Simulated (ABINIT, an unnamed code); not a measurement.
# A GW chain in ABINIT: MoSe2 (P6_3/mmc)

Aim: the G0W0 gap of MoSe2 (P6_3/mmc) on PBE, step by step.

Calculated with ABINIT 10.8.3; PBE and many-body steps on it, plane waves.

Most raw output is cut from this account.

The database entry behind the starting cell has ideal inner coordinates that were not refined, so it need not match the best structure at ambient conditions.

**1. Set-up**

The structure is hexagonal, space group P6_3/mmc (No. 194). Conventional cell: a = 3.288 Å, b = 3.288 Å, c = 12.900 Å, α = 90.00°, β = 90.00°, γ = 120.00°. Mo has 6 Se at 2.49 Å nearest. Nearest to Se lie 3 Mo at 2.49 Å. Farther neighbours and most contacts between anions are not listed.

Coordinates:

```cif
data_structure
_symmetry_space_group_name_H-M 'P6_3/mmc'
_symmetry_Int_Tables_number 194
_cell_length_a 3.2880
_cell_length_b 3.2880
_cell_length_c 12.9000
_cell_angle_alpha 90.000
_cell_angle_beta 90.000
_cell_angle_gamma 120.000
_cell_volume 120.78
loop_
_atom_site_label
_atom_site_type_symbol
_atom_site_symmetry_multiplicity
_atom_site_Wyckoff_symbol
_atom_site_fract_x
_atom_site_fract_y
_atom_site_fract_z
_atom_site_occupancy
Mo1 Mo 2 c 0.33333 0.66667 0.25000 1
Se1 Se 4 f 0.33333 0.66667 0.62500 1
```

The cell and positions come from the Crystallography Open Database and are kept as given unless a step says otherwise.

**2. Ground state**

This step: ABINIT 10.8.3; DFT, PBE, plane waves, norm-conserving pseudopotentials.

The ground-state density comes first.

run.abi reads:

```
acell 3*1.0 Angstrom
rprim 
  3.287999999975 0.000000000006 0.000000000000
  -1.643999999993 2.847491527619 0.000000000000
  0.000000000000 0.000000000000 12.900000000000
ntypat 2
znucl 42 34
natom 6
typat 1 1 2 2 2 2
xred 
  0.333333333333 0.666666666667 0.250000000000
  0.666666666667 0.333333333333 0.750000000000
  0.333333333333 0.666666666667 0.625000000000
  0.666666666667 0.333333333333 0.125000000000
  0.333333333333 0.666666666667 0.875000000000
  0.666666666667 0.333333333333 0.375000000000
pp_dirpath "pseudos"
pseudos "Mo.upf, Se.upf"
ecut 48
ngkpt 6 6 2
nshiftk 1
shiftk 0 0 0
kptopt 1
chksymbreak 0
nband 69
occopt 1
tolvrs 1e-10
nstep 60
prtwf 0
optforces 0
optstress 0
indata_prefix "in"
outdata_prefix "out"
tmpdata_prefix "tmp"
```

Command:

```console
OMP_NUM_THREADS=1 mpirun -n 16 abinit run.abi > log
```

Elapsed: 2 min, on 16 MPI ranks of Intel Xeon 6975P-C (Granite Rapids), shared host; peak memory 2.3 GiB; 32 min of CPU time.

Numbers from this step:

| Quantity | Value |
| --- | --- |
| total energy | -40646.9169 eV |
| gap | 0.8933 eV |
| k of the valence top | 0, 0, 0 |
| k of the conduction bottom | 0.3333, 0.3333, 0 |
| least direct gap | 1.376 eV |

The gap is indirect, with the least direct gap 0.48 eV higher.

**3. Empty states on the mesh, 6×6×1 mesh, 464 bands**

The sums over transitions need many empty states on a uniform mesh; this step solves for them.

Edit run.abi of step 2 so:

```diff
@@ -19,3 +19,3 @@
 ecut 48
-ngkpt 6 6 2
+ngkpt 6 6 1
 nshiftk 1
@@ -24,9 +24,10 @@
 chksymbreak 0
-nband 69
-occopt 1
-tolvrs 1e-10
+iscf -2
+irdden 1
+istwfk *1
+nband 464
+nbdbuf 42
+tolwfr 1e-09
 nstep 60
-prtwf 0
-optforces 0
-optstress 0
+prtvol 0
 indata_prefix "in"
```

Run time: 13 min. Hardware: 16 MPI ranks; peak memory 2.2 GiB; 3.3 h of CPU time.

Numbers from this step:

| Item | Value |
| --- | --- |
| gap | 0.8933 eV |
| k of the valence top | 0, 0, 0 |
| k of the conduction bottom | 0.3333, 0.3333, 0 |
| least direct gap | 1.376 eV |
| k points computed | 7 |
| lowest point of the top converged band, above the valence top | 106.7911 eV |

On this mesh the gap is 0.893 eV.

**4. Screening, 6×6×1 mesh, 422 bands, screening to 217.7 eV**

The RPA dielectric matrix is built and inverted for each q.

This step: RPA screening on PBE, plane waves, norm-conserving pseudopotentials.

Edit run.abi of step 3 so:

```diff
@@ -24,10 +24,11 @@
 chksymbreak 0
-iscf -2
-irdden 1
 istwfk *1
-nband 464
-nbdbuf 42
-tolwfr 1e-09
-nstep 60
-prtvol 0
+occopt 1
+irdwfk 1
+optdriver 3
+nband 422
+ecuteps 8
+inclvkb 2
+awtr 1
+symchi 1
 indata_prefix "in"
```

It took 17 min on 16 MPI ranks; peak memory 14 GiB.

This step gave:

```
ε∞ with local fields, on this mesh, along the program's q direction : 15.70
the same without local fields                                       : 17.57
plasma frequency                                                    : 37.62 eV
plane waves in the screening matrix                                 : 835
```

Local fields lower ε∞ by 11 %. On a Γ-centred mesh this coarse the value itself is usually too large, while a short band sum pulls it down.

**5. Self-energy, 6×6×1 mesh, 422 bands, screening to 217.7 eV**

The self-energy is evaluated for the states that the input lists, and the levels follow from it, in one-shot runs by the linearised quasiparticle equation.

This step: G0W0 on PBE, plane waves, norm-conserving pseudopotentials.

Edit run.abi of step 4 so:

```diff
@@ -27,8 +27,17 @@
 irdwfk 1
-optdriver 3
+optdriver 4
 nband 422
+gwcalctyp 0
+ecutsigx 48
+symsigma 1
+nkptgw 2
+kptgw 
+  0.0000000000 0.0000000000 0.0000000000
+  0.3333333333 0.3333333333 0.0000000000
+bdgw 
+  61 64
+  61 64
 ecuteps 8
-inclvkb 2
-awtr 1
-symchi 1
+irdscr 1
+ppmodel 1
 indata_prefix "in"
```

Run time: 1.8 min. Hardware: 16 MPI ranks; peak memory 11 GiB; 29 min of CPU time.

This step gave:

- G0W0 gap on the points computed: 1.350 eV
- starting gap on the mesh: 0.8933 eV
- k of the valence top: 0, 0, 0
- k of the conduction bottom: 0.3333, 0.3333, 0
- Z at the valence top: 0.786
- Z at the conduction bottom: 0.781
- least direct G0W0 gap on the computed points: 1.797 eV

The gap on the mesh goes from 0.89 eV to 1.35 eV, a correction of +0.46 eV.

Limits: finite bands, cutoff and mesh; no spin-orbit coupling; coarse k mesh. v1 is the top filled band, c1 the lowest empty one. The levels before and after the correction (eV, zero at the valence-band top of each column):

|  | conduction bottom | valence top |
| --- | --- | --- |
| Kohn-Sham | 0.89 | 0.00 |
| G0W0 | 1.35 | 0.00 |

|  | level | energy (eV) |
| --- | --- | --- |
| Kohn-Sham | Γ v2 | -0.875 |
| Kohn-Sham | Γ v1 | 0.000 |
| Kohn-Sham | Γ c1-c2 | 2.414 |
| Kohn-Sham | (0.333 0.333 0) v2 | -0.656 |
| Kohn-Sham | (0.333 0.333 0) v1 | -0.482 |
| Kohn-Sham | (0.333 0.333 0) c1-c2 | 0.893 |
| G0W0 | Γ v2 | -1.260 |
| G0W0 | Γ v1 | 0.000 |
| G0W0 | Γ c1-c2 | 2.802 |
| G0W0 | (0.333 0.333 0) v2 | -0.655 |
| G0W0 | (0.333 0.333 0) v1 | -0.447 |
| G0W0 | (0.333 0.333 0) c1-c2 | 1.350 |

**6. Where the time went**

Times are wall times on 16 MPI ranks of Intel Xeon 6975P-C (Granite Rapids), shared host, good to a factor of about two.

| step | time | share | memory (GiB) |
| --- | --- | --- | --- |
| ground state | 2 min | 6 % | 2.3 |
| empty states on the mesh | 13 min | 37 % | 2.2 |
| screening | 17 min | 52 % | 14 |
| self-energy | 1.8 min | 5 % | 11 |

**7. What came out**

| Item | Value |
| --- | --- |
| PBE gap | 0.89 eV, indirect |
| G0W0 gap on the mesh | 1.35 eV |
| GW settings | 6×6×1 mesh, 422 bands, screening to 217.7 eV, Godby-Needs plasmon pole |
| known limits | not at the basis limit; no spin-orbit coupling; coarse k mesh |

G0W0 moves the gap on the mesh from 0.89 eV to 1.35 eV (+0.46 eV), with Z of 0.79 and 0.78 at the edges. Local fields lower the RPA ε∞ on this mesh from 17.57 to 15.70; a Γ-centred mesh this coarse tends to raise both, most where the direct gap is narrow, while a short band sum lowers them. Only 2 of the mesh's irreducible points were corrected, so a valley elsewhere could overtake. Bands and cutoff are finite, so the gap is not at the basis limit. The miss can reach some tenths of an eV and take either sign; the mesh is an error of its own. In the G0W0 run levels were corrected at 2 k points alone, so a gap called «on the mesh» is the least over those, and an edge elsewhere would be missed. The 6×6×1 mesh is coarse for this cell, which bears on the long-range parts of exchange and screening. The many-body steps are scalar-relativistic: spin-orbit coupling is not in them.

[Paths, hosts, dates, memory and timing lines, banners, echoed tables and standing remarks are left out of the program output.]

[Logs are printed without paths, hosts, clocks, repeated set-up lines and the standing remarks that a program may print on its own settings, such as how far it seeks lower states.]

[Runs of the session that timed out or met a known fault of the program may be left out.]

[Hosts, paths, dates, database ids (printed as entryN), source tags and the programs' standing remarks are cut or masked in the printed files.]

[G0W0 gaps are taken among the corrected bands and points alone; a level outside them can change the order at an edge.]

[Where the unnamed code stands beside ABINIT at settings called matched, ABINIT's density can come from a denser mesh and the files from another edition; pairs whose starting gaps differed by over 0.03 eV were left out, so agreement reads better than it is.]
